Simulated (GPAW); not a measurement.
Consider VF3 (P-1).

```
V F
1.0
     5.05196    0.00000    0.00000
     2.49215    4.40223    0.00000
     2.48161    1.44123    4.45865
V F
2 6
Direct
  0.00000 0.00000 0.00000
  0.50000 0.50000 0.50000
  0.62602 0.25797 0.24617
  0.13107 0.37019 0.74883
  0.24183 0.87562 0.25276
  0.37398 0.74203 0.75383
  0.86893 0.62981 0.25117
  0.75817 0.12438 0.74724
```

Absorber: atom 2, with 2 F at 1.92 Å, 2 F at 1.93 Å and 2 F at 1.97 Å (octahedral, site symmetry -1). Method: GPAW, LDA + U (V 3 eV), full core hole (charged cell), 8-atom cell with 5.1 Å between holes, 3×3×3 k points, dipole transitions, Gaussian full width 1.01 eV up to 4 eV, rising linearly to 3.5 eV at 25 eV.

Question: Predict the near-edge structure at the V K edge.

Main maxima up to 30 eV above the zero (height): 4.6 eV (0.23), 19.6 eV (3.86) and 23.7 eV (2.92). A K edge sees empty p states. The first eV above the zero hold little dipole weight, as the lowest empty bands are of d character; the main edge, of 4p character, rises through 0.6 near 12 eV above the zero. 

The V K spectrum (energy from the lowest empty level; intensity scaled to a mean of 1 over the first 20 eV; polarised curves are means over the symmetry-equivalent atoms):

```tsv
E (eV)	isotropic	ε ∥ x	ε ∥ y	ε ∥ z
-2.0	0.00	0.00	0.00	0.00
-1.5	0.00	0.00	0.00	0.00
-1.0	0.00	0.00	0.00	0.00
-0.5	0.00	0.00	0.00	0.00
0.0	0.01	0.01	0.01	0.01
0.5	0.01	0.01	0.01	0.01
1.0	0.01	0.01	0.01	0.01
1.5	0.01	0.01	0.01	0.01
2.0	0.03	0.03	0.03	0.04
2.5	0.04	0.04	0.04	0.04
3.0	0.05	0.07	0.04	0.04
3.5	0.12	0.16	0.10	0.09
4.0	0.17	0.21	0.17	0.14
4.5	0.22	0.26	0.23	0.18
5.0	0.19	0.19	0.22	0.15
5.5	0.08	0.07	0.10	0.06
6.0	0.03	0.03	0.04	0.02
6.5	0.02	0.02	0.03	0.02
7.0	0.02	0.01	0.02	0.01
7.5	0.01	0.01	0.01	0.01
8.0	0.02	0.02	0.02	0.02
8.5	0.05	0.04	0.05	0.05
9.0	0.09	0.09	0.09	0.09
9.5	0.13	0.12	0.13	0.13
10.0	0.19	0.17	0.18	0.20
10.5	0.30	0.27	0.28	0.34
11.0	0.46	0.43	0.44	0.52
11.5	0.62	0.60	0.59	0.67
12.0	0.75	0.74	0.71	0.81
12.5	0.92	0.89	0.86	1.02
13.0	1.16	1.10	1.07	1.30
13.5	1.40	1.35	1.33	1.53
14.0	1.56	1.55	1.55	1.57
14.5	1.62	1.69	1.69	1.47
15.0	1.67	1.82	1.81	1.37
15.5	1.81	2.02	1.98	1.42
16.0	2.06	2.29	2.25	1.65
16.5	2.38	2.58	2.56	2.00
17.0	2.69	2.82	2.86	2.40
17.5	2.98	3.01	3.11	2.82
18.0	3.26	3.17	3.31	3.30
18.5	3.53	3.33	3.45	3.81
19.0	3.76	3.46	3.54	4.27
19.5	3.86	3.51	3.51	4.57
20.0	3.80	3.44	3.35	4.60
20.5	3.58	3.25	3.10	4.38
21.0	3.29	3.02	2.85	3.99
21.5	3.03	2.85	2.68	3.56
22.0	2.88	2.80	2.66	3.17
22.5	2.84	2.89	2.79	2.83
23.0	2.87	3.07	3.01	2.53
23.5	2.91	3.25	3.23	2.26
24.0	2.91	3.34	3.36	2.02
24.5	2.81	3.28	3.32	1.83
25.0	2.64	3.08	3.13	1.71
25.5	2.44	2.79	2.85	1.68
26.0	2.24	2.48	2.53	1.72
26.5	2.09	2.20	2.25	1.81
27.0	1.97	1.98	2.02	1.90
27.5	1.88	1.83	1.85	1.97
28.0	1.80	1.72	1.72	1.97
28.5	1.73	1.64	1.63	1.91
29.0	1.66	1.59	1.56	1.83
29.5	1.61	1.55	1.51	1.76
30.0	1.57	1.52	1.48	1.71
30.5	1.55	1.50	1.46	1.68
31.0	1.52	1.47	1.44	1.65
31.5	1.49	1.43	1.41	1.63
32.0	1.45	1.38	1.37	1.59
```

The hole lies in one spin channel, while the script sums the empty states of both and takes the lower zero; where the two channels are split, this blurs and shifts the curve. Quadrupole 1s→3d transitions, which feed the pre-edge, are not in the dipole spectrum. The crystal has 2 inequivalent V sites and not all are shown here, while a measurement adds them all. The spins start antiferromagnetically in a simple order, which needn't be the measured one; gap and edge can depend on it. The holes are only 5.1 Å apart, so the shape is probably not converged with cell size; no larger cell was run here. The mesh is coarse (0.50 Å⁻¹ between points), so small maxima may be mesh ripples. Lifetime broadening is put in by hand, and intensities beyond about 20 eV depend on it and on the partial waves. The structure is a computed Materials Project entry and may be a hypothetical form.

Run times and hardware (GPAW, LDA+U, spin-polarised, VF3, 8 atoms, cutoff 500 eV), all on 4 MPI ranks of Intel Xeon Platinum 8375C at 2.90GHz (Ice Lake), shared host:

| run | k-mesh | spectrum's k-mesh | empty bands | core hole | wall time |
| --- | --- | --- | --- | --- | --- |
| SCF | 4×3×3 | – | – | – | 98 s |
| core-level spectrum | 3×3×3 | 3×3×3 | 72 | FCH | 79 s |

[Banner, clock and machine lines of the logs are left out without a mark of their own.]

[Logs are printed without paths, hosts, clocks, repeated set-up lines and the standing remarks that a program may print on its own settings, such as how far it seeks lower states.]

[Hosts, paths, dates, database ids (printed as entryN), source tags and the programs' standing remarks are cut or masked in the printed files.]

[Lists of maxima count a maximum above −3 eV only where it reaches 4 % of the highest in the window and stands out from its surroundings by 2 % of it (1.5 % where it reaches 55 %); shoulders and weaker maxima are passed over, and of the rest the first, up to two pre-edge ones and the few strongest are named.]
